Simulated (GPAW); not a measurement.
Computed results, one entry a study.

```xyz
5
Lattice="4.730 0.000 0.000 -2.365 4.096 0.000 0.000 0.000 7.680" Properties=species:S:1:pos:R:3 pbc="T T T" subject="CaMg2Bi2 (P-3m1): one start, several treatments of the self-energy" method="DFT, LDA, plane waves, PAW (and 3 further levels or steps)" program="GPAW 26.7.0" settings_of_one_run="cutoff 450 eV, GPAW PAW setups 1.2.1 data release, 3×3×2 k-mesh, nbands 251" cost="6 runs, 2.4 min in all on 4 MPI ranks of AMD EPYC 9R14 (Zen 4), shared host (the runs of this entry)" notes="The cell and positions come from the Crystallography Open Database and are kept as given unless a step says otherwise. Limits: no spin-orbit coupling. Bands and cutoff are finite, so the gap is not at the basis limit. The miss can reach some tenths of an eV and take either sign; the mesh is an error of its own. The 3×3×2 mesh is coarse for this cell, which bears on the long-range parts of exchange and screening." g0w0_godby_needs_plasmon_pole="1.108 eV" one_shot_hse06="1.173 eV" g0w0_extrapolated_in_the_cutoff="1.266 eV" one_shot_pbe0="1.760 eV" g0w0_full_frequency_hilbert_transform="1.110 eV" known_limits="not at the basis limit; no spin-orbit coupling; coarse k mesh"
Ca    0.000    0.000    0.000
Mg    0.000    2.731    4.838
Mg    2.365    1.365    2.842
Bi    0.000    2.731    1.860
Bi    2.365    1.365    5.820
```

[Paths, hosts, dates, memory and timing lines, banners, echoed tables and standing remarks are left out of the program output.]

[Logs are printed without paths, hosts, clocks, repeated set-up lines and the standing remarks that a program may print on its own settings, such as how far it seeks lower states.]

[Runs of the session that timed out or met a known fault of the program may be left out.]

[Hosts, paths, dates, database ids (printed as entryN), source tags and the programs' standing remarks are cut or masked in the printed files.]
